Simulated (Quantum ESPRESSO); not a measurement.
# Bands by layer and vacuum level of bilayer H-MoS2, part 9 of 10

Aim: the bands that angle-resolved photoemission would see on bilayer H-MoS2, and the vacuum level.

What experiments report for this system:
- Band energy, shift of valence band maximum towards Fermi level from monolayer to bilayer: 0.15 eV (spatially resolved valence-band photoemission (XPEEM); APCVD-grown islands on graphite; 20 K; Difference between two island locations on HOPG, from angle-integrated spectra relative to Fermi level; measurement temperature not shown in the passage). “Inter-Layer Coupling Induced Valence Band Edge Shift in Mono- to Few-Layer MoS2”, 2017, pmc:5233980.
- Band energy, upper valence subband at Gamma (VB maximum), binding energy against Fermi level (approximate): 1.3 eV (ARPES; MBE-grown, nominal 1.4 ML, bilayer growth on graphene/Ir(111); 20 K; Mixed-thickness sample (1.4 ML total coverage); relative to the substrate-dependent Fermi level). “Narrow photoluminescence peak of epitaxial MoS2 on graphene/Ir(111)”, 2018, arxiv:1809.01886.
- Band energy, splitting of the two upper valence bands at Gamma (interlayer coupling of S pz): 720 meV (static ARPES, 80 eV photons; epitaxial bilayer on Ag(111); 70 K; Bilayer supported on metallic Ag(111), not freestanding). “Momentum-resolved linear dichroism in bilayer MoS2”, 2019, arxiv:1910.01848.

Quantum ESPRESSO 7.5; DFT, PBE, plane waves, ultrasoft GBRV pseudopotentials, scalar-relativistic.

So far. Step 2 (The crystal that the slab is cut from: self-consistent …): At this level the gap is 0.89 eV on the k-mesh of the self-consistent run, which can miss the band edges.

### 10. Constant-energy maps: self-consistent run

Analysers record intensity over the zone at fixed energy, so the same weights are taken on a square grid of wave vectors.

File scf.in:

```
&control
  calculation = 'scf'
  prefix = 'pes'
  outdir = './tmp'
  pseudo_dir = './pp'
  tprnfor = .true.
/
&system
  ibrav = 0
  nat = 6
  ntyp = 2
  ecutwfc = 40.0
  ecutrho = 200.0
  occupations = 'smearing'
  nbnd = 34
  smearing = 'fd'
  degauss = 0.00147
/
&electrons
  conv_thr = 3.6e-08
  mixing_beta = 0.3
  electron_maxstep = 120
  mixing_mode = 'local-TF'
/
ATOMIC_SPECIES
S 32.0600 s_pbe_v1.4.uspp.F.UPF
Mo 95.9500 mo_pbe_v1.uspp.F.UPF
CELL_PARAMETERS angstrom
 3.151543950 -0.000000000 0.000000000
 -1.575771970 2.729317120 0.000000000
 0.000000000 0.000000000 24.292296000
ATOMIC_POSITIONS crystal
S 0.333333330 0.666666670 0.691263250
Mo 0.666666670 0.333333330 0.626765480
S 0.333333330 0.666666670 0.562305040
S 0.666666670 0.333333330 0.437694960
Mo 0.333333330 0.666666670 0.373234520
S 0.666666670 0.333333330 0.308736750
K_POINTS automatic
12 12 1 0 0 0
```

Launch:

```console
$ OMP_NUM_THREADS=1 mpirun -n 4 pw.x -nk 4 -in scf.in > scf.out
```

What it wrote:

```text
[banner, memory and clock lines left out]
Program PWSCF v.7.5 starts

          URL

     Message from routine setup:
     using ibrav=0 with symmetry is DISCOURAGED, use correct ibrav instead

     G-vector sticks info

     bravais-lattice index     =            0
     lattice parameter (alat)  =       5.9556  a.u.
     unit-cell volume          =    1410.0760 (a.u.)^3
     number of atoms/cell      =            6
     number of atomic types    =            2
     number of electrons       =        52.00
     number of Kohn-Sham states=           34
     kinetic-energy cutoff     =      40.0000  Ry
     charge density cutoff     =     200.0000  Ry
     scf convergence threshold =      3.6E-08
     mixing beta               =       0.3000
     number of iterations used =            8  local-TF  mixing
     Exchange-correlation= SLA  PW   PBE  PBE
                           (   1   4   3   4   0   0   0)

     celldm(1)=   5.955555  celldm(2)=   0.000000  celldm(3)=   0.000000
     celldm(4)=   0.000000  celldm(5)=   0.000000  celldm(6)=   0.000000

     crystal axes: (cart. coord. in units of alat)
               a(1) = (   1.000000  -0.000000   0.000000 )
               a(2) = (  -0.500000   0.866025   0.000000 )
               a(3) = (   0.000000   0.000000   7.708062 )

     reciprocal axes: (cart. coord. in units 2 pi/alat)
               b(1) = (  1.000000  0.577350 -0.000000 )
               b(2) = (  0.000000  1.154701 -0.000000 )
               b(3) = ( -0.000000 -0.000000  0.129734 )

     PseudoPot. # 1 for S  read from file:
     ./pp/s_pbe_v1.4.uspp.F.UPF
     Pseudo is Ultrasoft + core correction, Zval =  6.0
     Generated by new atomic code, or converted to UPF format
     Using radial grid of  907 points,  6 beta functions with:
                l(1) =   0
                l(2) =   0
                l(3) =   1
                l(4) =   1
                l(5) =   2
                l(6) =   2
     Q(r) pseudized with  8 coefficients,  rinner =    1.300   1.300   1.300
                                                       1.300   1.300

     PseudoPot. # 2 for Mo read from file:
     ./pp/mo_pbe_v1.uspp.F.UPF
     Pseudo is Ultrasoft + core correction, Zval = 14.0
     Generated by new atomic code, or converted to UPF format
     Using radial grid of  889 points,  6 beta functions with:
                l(1) =   0
                l(2) =   0
                l(3) =   1
                l(4) =   1
                l(5) =   2
                l(6) =   2
     Q(r) pseudized with  6 coefficients,  rinner =    1.000   1.000   1.000
                                                       1.000   1.000

     atomic species   valence    mass     pseudopotential
     S                 6.00    32.06000     S ( 1.00)
     Mo               14.00    95.95000     Mo( 1.00)

     12 Sym. Ops., with inversion, found

   Cartesian axes

     site n.     atom                  positions (alat units)
         1        S      tau(   1) = (  -0.0000000   0.5773503   5.3283000  )
         2        Mo     tau(   2) = (   0.5000000   0.2886751   4.8311471  )
         3        S      tau(   3) = (  -0.0000000   0.5773503   4.3342821  )
         4        S      tau(   4) = (   0.5000000   0.2886751   3.3737799  )
         5        Mo     tau(   5) = (  -0.0000000   0.5773503   2.8769148  )
         6        S      tau(   6) = (   0.5000000   0.2886751   2.3797620  )

     number of k points=    19  Fermi-Dirac smearing, width (Ry)=  0.0015
                       cart. coord. in units 2pi/alat
        k(    1) = (   0.0000000   0.0000000   0.0000000), wk =   0.0138889
        k(    2) = (   0.0000000   0.0962250   0.0000000), wk =   0.0833333
        k(    3) = (   0.0000000   0.1924501   0.0000000), wk =   0.0833333
        k(    4) = (   0.0000000   0.2886751   0.0000000), wk =   0.0833333
        k(    5) = (   0.0000000   0.3849002   0.0000000), wk =   0.0833333
        k(    6) = (   0.0000000   0.4811252   0.0000000), wk =   0.0833333
        k(    7) = (   0.0000000  -0.5773503   0.0000000), wk =   0.0416667
        k(    8) = (   0.0833333   0.1443376   0.0000000), wk =   0.0833333
        k(    9) = (   0.0833333   0.2405626   0.0000000), wk =   0.1666667
        k(   10) = (   0.0833333   0.3367877   0.0000000), wk =   0.1666667
        k(   11) = (   0.0833333   0.4330127   0.0000000), wk =   0.1666667
        k(   12) = (   0.0833333   0.5292377   0.0000000), wk =   0.1666667
        k(   13) = (   0.1666667   0.2886751   0.0000000), wk =   0.0833333
        k(   14) = (   0.1666667   0.3849002   0.0000000), wk =   0.1666667
        k(   15) = (   0.1666667   0.4811252   0.0000000), wk =   0.1666667
        k(   16) = (   0.1666667   0.5773503   0.0000000), wk =   0.0833333
        k(   17) = (   0.2500000   0.4330127   0.0000000), wk =   0.0833333
        k(   18) = (   0.2500000   0.5292377   0.0000000), wk =   0.1666667
        k(   19) = (   0.3333333   0.5773503   0.0000000), wk =   0.0277778

     Dense  grid:    67533 G-vectors     FFT dimensions: (  27,  27, 216)

     Smooth grid:    47927 G-vectors     FFT dimensions: (  24,  24, 192)

     Initial potential from superposition of free atoms

     starting charge      51.9977, renormalised to      52.0000

     negative rho (up, down):  2.848E-03 0.000E+00
     Starting wfcs are   42 randomized atomic wfcs

     per-process dynamical memory:    67.2 Mb

     Self-consistent Calculation

     iteration #  1     ecut=    40.00 Ry     beta= 0.30
     Davidson diagonalization with overlap
     ethr =  1.00E-02,  avg # of iterations =  2.1

     Threshold (ethr) on eigenvalues was too large:
     Diagonalizing with lowered threshold

     Davidson diagonalization with overlap
     ethr =  3.38E-04,  avg # of iterations =  2.4

     negative rho (up, down):  1.708E-03 0.000E+00

     total energy              =    -375.50236735 Ry
     estimated scf accuracy    <       0.22685548 Ry

     iteration #  2     ecut=    40.00 Ry     beta= 0.30
     Davidson diagonalization with overlap
     ethr =  4.36E-04,  avg # of iterations =  1.0

     negative rho (up, down):  1.212E-04 0.000E+00

     total energy              =    -375.41967604 Ry
     estimated scf accuracy    <       0.17106521 Ry

     iteration #  3     ecut=    40.00 Ry     beta= 0.30
     Davidson diagonalization with overlap
     ethr =  3.29E-04,  avg # of iterations =  2.0

     negative rho (up, down):  1.690E-04 0.000E+00

     total energy              =    -375.45740431 Ry
     estimated scf accuracy    <       0.02918929 Ry

     iteration #  4     ecut=    40.00 Ry     beta= 0.30
[...]
ethr =  3.89E-06,  avg # of iterations =  2.1

     negative rho (up, down):  2.657E-03 0.000E+00

     total energy              =    -375.45880346 Ry
     estimated scf accuracy    <       0.00085291 Ry

     iteration #  9     ecut=    40.00 Ry     beta= 0.30
     Davidson diagonalization with overlap
     ethr =  1.64E-06,  avg # of iterations =  1.5

     negative rho (up, down):  2.483E-03 0.000E+00

     total energy              =    -375.45873033 Ry
     estimated scf accuracy    <       0.00055760 Ry

     iteration # 10     ecut=    40.00 Ry     beta= 0.30
     Davidson diagonalization with overlap
     ethr =  1.07E-06,  avg # of iterations =  2.1

     negative rho (up, down):  2.732E-03 0.000E+00

     total energy              =    -375.45890993 Ry
     estimated scf accuracy    <       0.00007863 Ry

     iteration # 11     ecut=    40.00 Ry     beta= 0.30
     Davidson diagonalization with overlap
     ethr =  1.51E-07,  avg # of iterations =  2.9

     negative rho (up, down):  2.545E-03 0.000E+00

     total energy              =    -375.45884094 Ry
     estimated scf accuracy    <       0.00020497 Ry

     iteration # 12     ecut=    40.00 Ry     beta= 0.30
     Davidson diagonalization with overlap
     ethr =  1.51E-07,  avg # of iterations =  2.8

     negative rho (up, down):  2.670E-03 0.000E+00

     total energy              =    -375.45887950 Ry
     estimated scf accuracy    <       0.00000951 Ry

     iteration # 13     ecut=    40.00 Ry     beta= 0.30
     Davidson diagonalization with overlap
     ethr =  1.83E-08,  avg # of iterations =  1.6

     negative rho (up, down):  2.835E-03 0.000E+00

     total energy              =    -375.45888096 Ry
     estimated scf accuracy    <       0.00000289 Ry

     iteration # 14     ecut=    40.00 Ry     beta= 0.30
     Davidson diagonalization with overlap
     ethr =  5.55E-09,  avg # of iterations =  2.0

     negative rho (up, down):  2.855E-03 0.000E+00

     total energy              =    -375.45887937 Ry
     estimated scf accuracy    <       0.00000325 Ry

     iteration # 15     ecut=    40.00 Ry     beta= 0.30
     Davidson diagonalization with overlap
     ethr =  5.55E-09,  avg # of iterations =  2.6

     negative rho (up, down):  2.876E-03 0.000E+00

     total energy              =    -375.45888034 Ry
     estimated scf accuracy    <       0.00000100 Ry

     iteration # 16     ecut=    40.00 Ry     beta= 0.30
     Davidson diagonalization with overlap
     ethr =  1.91E-09,  avg # of iterations =  1.7

     negative rho (up, down):  2.882E-03 0.000E+00

     total energy              =    -375.45888037 Ry
     estimated scf accuracy    <       0.00000014 Ry

     iteration # 17     ecut=    40.00 Ry     beta= 0.30
     Davidson diagonalization with overlap
     ethr =  2.78E-10,  avg # of iterations =  2.6

     negative rho (up, down):  2.886E-03 0.000E+00

     End of self-consistent calculation

          k = 0.0000 0.0000 0.0000 (  5919 PWs)   bands (ev):

   -58.4559 -58.4559 -32.6093 -32.6093 -32.3682 -32.3682 -32.3682 -32.3682
   -11.8714 -11.7297 -10.5915 -10.3714  -3.5962  -3.0699  -0.1846  -0.1846
    -0.1781  -0.1781   0.0111   0.9330   0.9330   0.9560   0.9560   1.0663
     2.1393   2.8283   5.2252   5.2252   5.2430   5.2430   5.4357   5.4357
     5.5184   5.5184

          k = 0.0000 0.0962 0.0000 (  5941 PWs)   bands (ev):

   -58.4531 -58.4530 -32.6038 -32.6037 -32.3965 -32.3965 -32.3746 -32.3746
   -11.7645 -11.6235 -10.5433 -10.3300  -3.4761  -2.9508  -0.4240  -0.4130
    -0.2674  -0.0751  -0.0656   0.3529   0.7625   0.7878   1.0888   1.4521
     2.1240   2.6938   5.1009   5.1145   5.1890   5.2431   5.2922   5.3913
     5.4177   5.4485

          k = 0.0000 0.1925 0.0000 (  5981 PWs)   bands (ev):

   -58.4453 -58.4453 -32.5886 -32.5885 -32.4730 -32.4729 -32.3921 -32.3920
   -11.4598 -11.3216 -10.4059 -10.2125  -3.1690  -2.6590  -0.9863  -0.9467
    -0.7899  -0.3527   0.2277   0.2475   0.3647   0.3925   1.1167   1.5102
     1.9825   2.2411   4.6411   4.8655   5.0151   5.0194   5.1322   5.2328
     5.8061   5.8742

          k = 0.0000 0.2887 0.0000 (  5998 PWs)   bands (ev):

   -58.4347 -58.4347 -32.5760 -32.5760 -32.5677 -32.5677 -32.4158 -32.4158
   -11.0058 -10.8756 -10.2021 -10.0411  -2.8986  -2.5017  -1.5658  -1.3925
    -1.3159  -1.0442  -0.0854  -0.0502   0.6547   0.6871   0.8707   1.2119
     1.6096   1.6775   4.4208   4.7560   4.8011   4.8632   5.2871   5.6394
     6.2050   6.3232

          k = 0.0000 0.3849 0.0000 (  6000 PWs)   bands (ev):

[...]
6.4812   6.6499

          k = 0.0000 0.4811 0.0000 (  6014 PWs)   bands (ev):

[...]
6.6227   6.8282

          k = 0.0000-0.5774 0.0000 (  6024 PWs)   bands (ev):

[...]
6.6637   6.8825

          k = 0.0833 0.1443 0.0000 (  5976 PWs)   bands (ev):

[...]
5.7433   5.7949

          k = 0.0833 0.2406 0.0000 (  5996 PWs)   bands (ev):

[...]
6.1835   6.3075

          k = 0.0833 0.3368 0.0000 (  6017 PWs)   bands (ev):

[...]
6.4991   6.7133

          k = 0.0833 0.4330 0.0000 (  6020 PWs)   bands (ev):

[...]
6.5798   6.8865

          k = 0.0833 0.5292 0.0000 (  6045 PWs)   bands (ev):

[...]
6.5356   6.7988

          k = 0.1667 0.2887 0.0000 (  6016 PWs)   bands (ev):

[...]
6.5623   6.7997

          k = 0.1667 0.3849 0.0000 (  6039 PWs)   bands (ev):

[...]
6.7348   7.0777

          k = 0.1667 0.4811 0.0000 (  6055 PWs)   bands (ev):

[...]
6.7371   7.1236

          k = 0.1667 0.5774 0.0000 (  6054 PWs)   bands (ev):

[...]
6.7207   7.0866

          k = 0.2500 0.4330 0.0000 (  6060 PWs)   bands (ev):

[...]
6.9285   7.2854

          k = 0.2500 0.5292 0.0000 (  6073 PWs)   bands (ev):

   -58.4095 -58.4094 -32.7072 -32.7071 -32.5819 -32.5819 -32.5182 -32.5182
    -9.6591  -9.6123  -9.5668  -9.5456  -2.9986  -2.9228  -2.7298  -2.6349
    -1.5810  -1.3976  -1.0011  -0.8536  -0.7114  -0.5203   0.2778   0.5040
     2.1590   2.2423   4.3844   4.4443   5.2716   5.7041   5.7284   5.8630
     7.1104   7.3669

          k = 0.3333 0.5774 0.0000 (  6132 PWs)   bands (ev):

   -58.4080 -58.4080 -32.6763 -32.6763 -32.6300 -32.6300 -32.5154 -32.5154
    -9.5522  -9.5522  -9.5125  -9.5125  -3.1487  -3.0646  -2.2996  -2.2996
    -1.8024  -1.6712  -1.2194  -1.2194  -0.5432  -0.5432   0.2307   0.2307
     2.3495   2.4343   4.1831   4.1831   5.1541   5.6743   5.9992   5.9992
     7.3857   7.3857

     the Fermi energy is     3.4456 ev

!    total energy              =    -375.45888039 Ry
     estimated scf accuracy    <       0.00000002 Ry
     smearing contrib. (-TS)   =      -0.00000000 Ry
     internal energy E=F+TS    =    -375.45888039 Ry

     The total energy is F=E-TS. E is the sum of the following terms:
     one-electron contribution =   -2535.22728112 Ry
     hartree contribution      =    1274.86180495 Ry
     xc contribution           =     -72.64647354 Ry
     ewald contribution        =     957.55306931 Ry

     convergence has been achieved in  17 iterations

     negative rho (up, down):  2.886E-03 0.000E+00

     Forces acting on atoms (cartesian axes, Ry/au):

     atom    1 type  1   force =     0.00000000    0.00000000    0.00460300
     atom    2 type  2   force =     0.00000000    0.00000000    0.00218495
     atom    3 type  1   force =     0.00000000    0.00000000   -0.00057762
     atom    4 type  1   force =    -0.00000000   -0.00000000    0.00057762
     atom    5 type  2   force =    -0.00000000   -0.00000000   -0.00218495
     atom    6 type  1   force =     0.00000000   -0.00000000   -0.00460300

     Total force =     0.007252     Total SCF correction =     0.000296

     XML data file, charge density, pseudopotentials, collected wavefunctions

                                        0.00s GPU  (     284 calls)
```

The job ended after 18 s (4 MPI ranks of AMD EPYC 9R45, shared host).

(Part 9 of 10 ends here.)

[Logs are printed without paths, hosts, clocks, repeated set-up lines and the standing remarks that a program may print on its own settings, such as how far it seeks lower states.]

[Hosts, paths, dates, database ids (printed as entryN), source tags and the programs' standing remarks are cut or masked in the printed files.]

[Maps of the electrostatic potential energy from the unnamed code leave out the sawtooth potential of an applied field or a dipole correction, so their vacuum need not be flat; work functions include it.]
